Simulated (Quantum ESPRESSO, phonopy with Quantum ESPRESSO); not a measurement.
BAs, space group F-43m: vibrational modes at Γ.

Method: DFT PBE+D3(BJ), scalar-relativistic, plane waves, GBRV ultrasoft pseudopotentials (phonopy with Quantum ESPRESSO 4.10.0 / 7.5). Settings: cutoff 40 Ry, 9×9×9 k-mesh, fixed occupations, 3×3×3 supercell, supercell k mesh 3×3×3, displacement 0.02 Å.

No LO-TO term. The modes at Γ (shares of kinetic energy by element, %):

```csv
mode,frequency (cm⁻¹),symmetry,B %,As %
1,0.0,T2,13,87
2,0.0,T2,13,87
3,0.0,T2,13,87
4,698.9,T2,87,13
5,698.9,T2,87,13
6,698.9,T2,87,13
```

Displacements in mode 4 (698.9 cm⁻¹), the largest set to 1:
```
B1   0.00  1.00 -0.03
As2  0.00 -0.14  0.01
```

Read off the main features.

2 atoms give 6 modes, of which three are translations at zero and 3 are optical. In the optical mode the centre of mass rests, so B takes the share M(As)/(M(B) + M(As)) = 87 % of the kinetic energy. The highest mode in this list at Γ, 698.9 cm⁻¹, is mostly motion of B (87 % of the kinetic energy).

Wall times in the study that this comes from, which may hold more runs than are used here (PBE+D3(BJ), BAs, cutoff 40 Ry), on shared hosts:

| program | run | atoms | k-mesh | supercell | hardware | runs | wall time |
| --- | --- | --- | --- | --- | --- | --- | --- |
| Quantum ESPRESSO's pw.x | SCF | 2 | 6×6×6 | – | 8 MPI ranks of Arm Neoverse V2 | 1 | 1.2 s |
| Quantum ESPRESSO's pw.x | cell relaxation | 2 | 10×10×10 | – | 8 MPI ranks of Arm Neoverse V2 | 1 | 3.8 s |
| Quantum ESPRESSO's pw.x | SCF | 2 | 12×12×12 | – | 8 MPI ranks of Arm Neoverse V2 | 6 | 1.9 to 2.6 s each |
| Quantum ESPRESSO's d3hess.x | Hessian of the dispersion term | 2 | 12×12×12 | – | 1 thread of Arm Neoverse V2 | 6 | 1.9 to 2.1 s each |
| Quantum ESPRESSO's ph.x | phonons by linear response | 2 | 12×12×12 | – | 8 MPI ranks of Arm Neoverse V2 | 6 | 16 to 24 s each |
| Quantum ESPRESSO's pw.x | SCF | 54 in the unit cell | 3×3×3 | 3×3×3 | 4 MPI ranks of Arm Neoverse V2 | 7 | 11 to 13 min each |

Each time is that of one step. Some steps read the files of earlier runs, which need not all be listed here.

[Logs are printed without paths, hosts, clocks, repeated set-up lines and the standing remarks that a program may print on its own settings, such as how far it seeks lower states.]

[Hosts, paths, dates, database ids (printed as entryN), source tags and the programs' standing remarks are cut or masked in the printed files.]

[A step with changed settings may run another functional than the one named; its input shows which.]
